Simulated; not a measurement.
# GaN (F-43m): Ba_Ga, q = +1, part 2 of 2

Aim: the structure, spin and electronic states of Ba_Ga in GaN (F-43m) with charge +1. The model is a cell of 54 host atoms with 1 Ga taken out and 1 Ba put in.

Plane-wave PAW DFT, r2SCAN; relaxation and single points of a defect supercell at fixed charge in a uniform background.

So far: The structure; Geometry, r2SCAN.

## 3. Levels and charges at this geometry

Level of this step: plane-wave PAW DFT, r2SCAN; single point of a charged defect supercell on the structure relaxed with r2SCAN; PAW set soft_1.

This run also reports how far each state near the gap is spread.

File qp1.point/input.yaml:

```yaml
crystal:
  checkpoint: "../qp1.relax.run"
  host: checkpoint
total_charge: 1
basis:
  ecutwfc: 500
  xc_grid: 2
hamiltonian:
  xc: r2scan
  pseudopotentials: { kind: paw, paw: { folder: soft_1 } }
kpoints:
  mp_grid: { grid: [2, 2, 2], shift: [0.5, 0.5, 0.5] }
scf:
  occupations: { method: fixed }
  max_iter: 100
output:
  forces: true
  eigenvalues: true
  charged_corrections:
    epsilon: 6.0
    static_epsilon: 10.56
    defect_position: [0.333333, 0.666667, 0.666667]
  eigenstates: { localisation: true }
  populations: true
  band_densities: [{ bands: [v1, v1] }, { bands: [c1, c1] }]
  write_density: true
  write_potential: true
  volumetric_format: npy
checkpoint:
  read: "../qp1.relax.run"
  write: "../qp1.point.run"
  compress: false
  write_wavefunctions: false
  write_every: 100000
```

On the command line:

```bash
$ dft run input.yaml --threads 4 --pin off --max-ram 15073MiB --backend cpu --events-out ev --progress --plain --runs-dir out
```

Numbers of over 12 decimals in the logs are rounded to 6 here.

Log:

```text
[...]
crystal.checkpoint: the structure is that of <dir>, a `relax` run, at its step 10: its result, under r2scan at a charge of 1 e; 54 atoms read, 0 with a starting moment; crystal.structure_sha256 for this input is
[...]
Crystal: 54 atoms, lattice volume = 614.353 Å³
Basis set: ecut = 500 eV, 15593 PW (Γ), exchange–correlation on 144×144×144 points (8 copies of the dense FFT grid, shifted against one another)
Bands: 295, of which v1, the nominal top of the filled ones, is band 241 counted from 1 (240 counted from 0)
Symmetry: 1 space group operations
[...]
k-points: 4 of 8 (time reversal used)
[...]
Stability of the state it starts from, as read at its close in the unpolarized treatment: not read negative (Ritz values of 1 − χ₀K, real part plus size of imaginary part, from 1.1 to 1.2, by its mixing steps under no symmetry)
[...]
SCF iter   1: F=—  HF=-114941.162015 eV  |F-HF|=—  |Δ(HF+E_count)|=         —  Δρ=1.84e-6  dr2=2.48e-8  dr2_τ=3.02e-9  ethr=1.63e-11  ⟨swp⟩=3.0  Hψ=2906  notcnv=0
[...]
SCF iter   2: F=-114941.162015 eV  HF=-114941.162015 eV  |F-HF|=1.01e-8  |Δ(HF+E_count)|=   2.08e-9  Δρ=1.41e-6  dr2=1.57e-8  dr2_τ=2.02e-9  ethr=5.15e-12  ⟨swp⟩=7.0  Hψ=5477  notcnv=0
SCF 1 converged in 2 iterations: F = -114941.162015 eV  dr2 = 1.57e-8
[...]
SCF converged after 2 iterations
Free energy (F): -114941.162015 eV
[...]
Internal energy: -114941.162015 eV  (E = F + TS)
E sigma→0 (E₀):  -114941.162015 eV
Fermi energy:    9.979662 eV
[...]
--- Forces (eV/Å), atoms counted from 1 ---
  atom   1  Ga    -0.00101383    -0.00086723     0.00047204
  atom   2  N      0.00061103    -0.00114700    -0.00096879
  [... 10 atoms left out ...]
  atom  13  Ga     0.00095121    -0.00004932     0.00322479
  [... 3 atoms left out ...]
  atom  17  Ga     0.00783612    -0.00891376    -0.00644558
  atom  18  N     -0.00150873     0.00350055    -0.00021132
  [... 6 atoms left out ...]
  atom  25  Ga     0.00202948     0.00153733     0.00234008
  [... 3 atoms left out ...]
  atom  29  Ga    -0.00811517     0.00479566    -0.00545286
  atom  30  N      0.00311405    -0.00152018     0.00120393
  [... 3 atoms left out ...]
  atom  34  N     -0.00220824    -0.00193716     0.00688945
  atom  35  Ba     0.00584763    -0.00218401    -0.00614847
  atom  36  N      0.00097013     0.00250435     0.00513960
  [... 10 atoms left out ...]
  atom  47  Ga    -0.00441473     0.00414211    -0.00021899
  [... 7 atoms left out ...]
  max |Σ_I F_I| component: 7.23e-4 eV/Å
--- Charged-cell corrections in eV (Makov–Payne, q = +1.000 e, ε = 6.000 of the electrons, 10.560 with the ions) ---
[...]
E_corr1          = +0.407697  (monopole, q²α_M/2εL)
  F Makov-Payne    = n/a  (the rows are of the electrons' constant alone; dft place-levels tells what screens the charge)
[...]
--- Band table (eV) ---
[...]
[... further k-points left out ...]
--- Löwdin populations: 54 sites ---
  site symbol       q [e]
     0     Ga     12.1476
     1      N      5.7958
  [... 10 atoms left out ...]
    12     Ga     12.1757
  [... 3 atoms left out ...]
    16     Ga     12.1969
    17      N      5.9134
  [... 6 atoms left out ...]
    24     Ga     12.1757
  [... 3 atoms left out ...]
    28     Ga     12.1970
    29      N      5.9131
  [... 3 atoms left out ...]
    33      N      5.7996
    34     Ba      7.7263
    35      N      5.8764
  [... 10 atoms left out ...]
    46     Ga     12.2010
  [... 7 atoms left out ...]
  spilling = 0.002302 (of n_electrons = 482.000000)
--- Band densities, each state counted as filled ---
  window                                       electrons  max residual (eV)  cut levels
  bands: [v1, v1]                               2.000000            9.7e-10           0
  bands: [c1, c1]                               2.000000             5.1e-5           0
```

Elapsed: 55 s, on 4 threads of Arm Neoverse V2, shared host; peak memory 4.3 GiB.

From eigenstates.tsv, first k-point; energies on the run's zero. The participation number counts the atoms that a state is spread over, of 54; bands count from 0.

```csv
spin,band,energy (eV),occupation,participation,largest share on,share
both,235,9.171,2.00,30.5,N28,0.06
both,236,9.195,2.00,33.6,N12,0.06
both,237,9.510,2.00,23.2,N18,0.10
both,238,9.616,2.00,31.4,N36,0.07
both,239,9.697,2.00,8.5,N36,0.30
both,240,9.820,2.00,14.4,N18,0.16
both,241,10.338,0.00,8.0,N34,0.26
both,242,12.688,0.00,51.9,N22,0.02
both,243,14.212,0.00,45.0,Ba35,0.06
both,244,14.405,0.00,47.6,Ga31,0.04
both,245,14.462,0.00,45.9,Ba35,0.04
```

Under r2SCAN at the first k-point of a 2×2×2 shifted mesh, the highest filled state is spread over 14 of 54 atoms, and the lowest empty one, 0.52 eV above it, is spread over 8 of 54 atoms.

Valence electrons by atom (Löwdin), nearest atoms first, with the excess over far atoms of the same element, which can also hold differences between inequivalent host sites (the log counts sites from 0):

```csv
atom,distance from the centre (Å),electrons,excess
Ba35,0.34,7.726,-
N30,2.20,5.913,0.122
N18,2.20,5.913,0.122
N36,2.26,5.876,0.085
N34,2.59,5.800,0.008
Ga29,3.21,12.197,0.052
Ga17,3.21,12.197,0.052
Ga25,3.21,12.176,0.030
```

Smooth density of the highest filled band in the ac plane at fractional y = 0.667, through the centre, with atoms of Ga and Ba within 0.45 Å of it.

Values in Å⁻³, 13 rows by 16 columns, each cell a mean:
```
0.010 0.002 0.000 0.000 0.000 0.001 0.001 0.001 0.000 0.000 0.001 0.002 0.000 0.001 0.001 0.002
0.009 0.004 0.006 0.002 0.000 0.001 0.001 0.003 0.002 0.000 0.001 0.000 0.001 0.001 0.001 0.009
0.008 0.025 0.050 0.014 0.001 0.002 0.008 0.009 0.004 0.001 0.001 0.002 0.006 0.008 0.001 0.005
0.003 0.012 0.046 0.024 0.004 0.003 0.006 0.007 0.003 0.001 0.002 0.002 0.003 0.008 0.003 0.005
0.011 0.001 0.005 0.007 0.021 0.013 0.015 0.018 0.004 0.000 0.003 0.003 0.000 0.001 0.001 0.005
0.000 0.000 0.000 0.001 0.015 0.026 0.018 0.030 0.012 0.002 0.000 0.000 0.000 0.000 0.000 0.000
0.000 0.001 0.002 0.000 0.001 0.003 0.004 0.009 0.007 0.002 0.000 0.000 0.001 0.001 0.000 0.000
0.000 0.001 0.003 0.001 0.000 0.001 0.006 0.012 0.006 0.001 0.001 0.000 0.001 0.002 0.000 0.000
0.001 0.000 0.001 0.001 0.001 0.005 0.002 0.008 0.011 0.003 0.008 0.008 0.001 0.000 0.000 0.001
0.000 0.000 0.000 0.000 0.000 0.001 0.001 0.001 0.002 0.001 0.002 0.006 0.002 0.000 0.000 0.000
0.000 0.001 0.001 0.000 0.000 0.000 0.001 0.002 0.001 0.000 0.003 0.009 0.004 0.001 0.000 0.000
0.000 0.001 0.003 0.001 0.000 0.000 0.003 0.007 0.003 0.000 0.001 0.004 0.008 0.016 0.005 0.001
0.015 0.001 0.001 0.001 0.001 0.004 0.001 0.003 0.003 0.001 0.004 0.001 0.004 0.018 0.008 0.015
```
Columns run along a (9.5 Å), rows up along c (9.5 Å). Atoms in or near the plane, at fractional coordinates: Ga at (0.00, 0.01), Ga at (0.00, 0.34), Ga at (0.00, 0.67), Ga at (0.33, 0.01), Ga at (0.33, 0.32), Ba at (0.35, 0.62), Ga at (0.67, 0.00), Ga at (0.68, 0.32), Ga at (0.67, 0.67).

Smooth density of the lowest empty band in the ac plane at fractional y = 0.667, through the centre, with atoms of Ga and Ba within 0.45 Å of it.

Values in Å⁻³, 13 rows by 16 columns, each cell a mean:
```
0.00 0.00 0.00 0.00 0.00 0.00 0.00 0.00 0.00 0.00 0.00 0.00 0.00 0.00 0.00 0.00
0.00 0.01 0.00 0.00 0.00 0.01 0.01 0.00 0.00 0.00 0.00 0.00 0.00 0.00 0.00 0.00
0.00 0.02 0.02 0.01 0.03 0.01 0.03 0.03 0.00 0.00 0.00 0.01 0.00 0.01 0.00 0.00
0.00 0.00 0.02 0.01 0.10 0.13 0.03 0.02 0.01 0.00 0.00 0.00 0.00 0.00 0.00 0.00
0.01 0.00 0.00 0.01 0.02 0.04 0.03 0.00 0.01 0.00 0.01 0.01 0.00 0.00 0.00 0.00
0.00 0.00 0.00 0.00 0.01 0.02 0.02 0.01 0.01 0.00 0.00 0.00 0.00 0.00 0.00 0.00
0.00 0.00 0.00 0.00 0.00 0.00 0.01 0.01 0.00 0.00 0.00 0.00 0.00 0.00 0.00 0.00
0.00 0.00 0.00 0.00 0.00 0.00 0.02 0.03 0.01 0.00 0.00 0.00 0.00 0.00 0.00 0.00
0.00 0.00 0.00 0.00 0.00 0.01 0.00 0.00 0.00 0.00 0.00 0.00 0.00 0.00 0.00 0.00
0.00 0.00 0.00 0.00 0.00 0.00 0.00 0.00 0.01 0.00 0.00 0.00 0.00 0.00 0.00 0.00
0.00 0.00 0.00 0.00 0.00 0.00 0.01 0.01 0.00 0.00 0.00 0.01 0.00 0.00 0.00 0.00
0.00 0.00 0.00 0.00 0.00 0.00 0.00 0.01 0.00 0.00 0.00 0.00 0.00 0.00 0.00 0.00
0.00 0.00 0.00 0.00 0.00 0.01 0.01 0.01 0.00 0.00 0.00 0.00 0.00 0.01 0.00 0.00
```
Columns run along a (9.5 Å), rows up along c (9.5 Å). Atoms in or near the plane, at fractional coordinates: Ga at (0.00, 0.01), Ga at (0.00, 0.34), Ga at (0.00, 0.67), Ga at (0.33, 0.01), Ga at (0.33, 0.32), Ba at (0.35, 0.62), Ga at (0.67, 0.00), Ga at (0.68, 0.32), Ga at (0.67, 0.67).

Electrostatic potential energy in the ac plane at fractional y = 0.667, through the centre, with atoms of Ga and Ba within 0.45 Å of it. With pseudopotentials it is smooth inside the atoms' cores, unlike the true potential.

Ten even steps from '0' (-18 eV) to '9' (52 eV), each cell a mean:
```
973344336873344336984344336
343344432332344432453244432
333344444333344443322344444
433444444443344444433344444
432344333443234333332234333
233343322234333223233233233
633443200013343258633333358
963343200000233349973343359
973343200000133325984244336
443334320000023432343234432
323344432000023444333344443
433344443311133444433344444
432234333333333334432233333
233233322334443322332233233
633333245323443235433333358
963343369943344338973343359
973344348973344336995234336
342344333663344433575234432
333344433222344443322234443
433344444333344444433344444
432233333333344333433333333
232233233233233222233233233
633333368633333257533333358
963343359963344359963344359
```
Columns run along a (9.5 Å; values clipped at the 3rd and 97th percentile), rows up along c (9.5 Å). Atoms in or near the plane, at fractional coordinates: Ga at (0.00, 0.01), Ga at (0.00, 0.34), Ga at (0.00, 0.67), Ga at (0.33, 0.01), Ga at (0.33, 0.32), Ba at (0.35, 0.62), Ga at (0.67, 0.00), Ga at (0.68, 0.32), Ga at (0.67, 0.67).

## 4. Results

```
charge                                                                 : +1
total moment                                                           : none, the run has no spin polarisation
energy over the lowest state of this charge, uncorrected               : 0.25 eV
energy gained in the first finished relaxation of this state as set up : 8.05 eV, from the randomly displaced start
largest displacement from the ideal sites                              : 0.64 Å
neighbours of Ba35                                                     : N 2.25, N 2.35, N 2.37, N 2.37, Ga 3.05, Ga 3.05, Ga 3.11 Å
correction by place-levels, image charge and alignment (r2SCAN)        : 0.54 eV
move of Ba35 off its site                                              : 0.34 Å
highest filled state at the first k-point                              : spread over 14 of 54 atoms
lowest empty state at the first k-point                                : 0.52 eV above it, spread over 8 of 54 atoms
```

In words: At charge +1 the cell relaxes by 8.05 eV from its start (a figure that depends in part on that start) in its first finished relaxation; after the last one (r2SCAN) atoms stand up to 0.64 Å from the ideal sites; at the first k-point the highest filled state is spread over 14 of 54 atoms and the lowest empty one lies 0.52 eV above it. place-levels (r2SCAN) holds charge +1 at 2 μB (lowest) and 0 μB (0.23 eV over the lowest), and puts (+1/0) at 0.44 eV above the valence top, with a gap of 2.17 eV. Another run of this charge, with another spin or start, lies 0.25 eV lower under r2SCAN at a 2×2×2 shifted mesh, so this is not the ground state. The energy fell by 8.054 eV from the randomly displaced start; against the sites as typed, N34 ends farthest off, by 0.64 Å, once the mean shift is taken out. What this leaves open: r2SCAN makes the gap too small and tends to spread out bound carriers; spin–orbit coupling, which can matter with heavy atoms, is left out.

[Logs are printed without paths, hosts, clocks, repeated set-up lines and the standing remarks that a program may print on its own settings, such as how far it seeks lower states.]

[Hosts, paths, dates, database ids (printed as entryN), source tags and the programs' standing remarks are cut or masked in the printed files.]

[A defect's name tells the site on which it was built; relaxed atoms can leave that site.]

[For some hosts the program warned that the k-mesh of the response run may be too coarse for force constants and the static dielectric constant; such warnings are not shown here.]
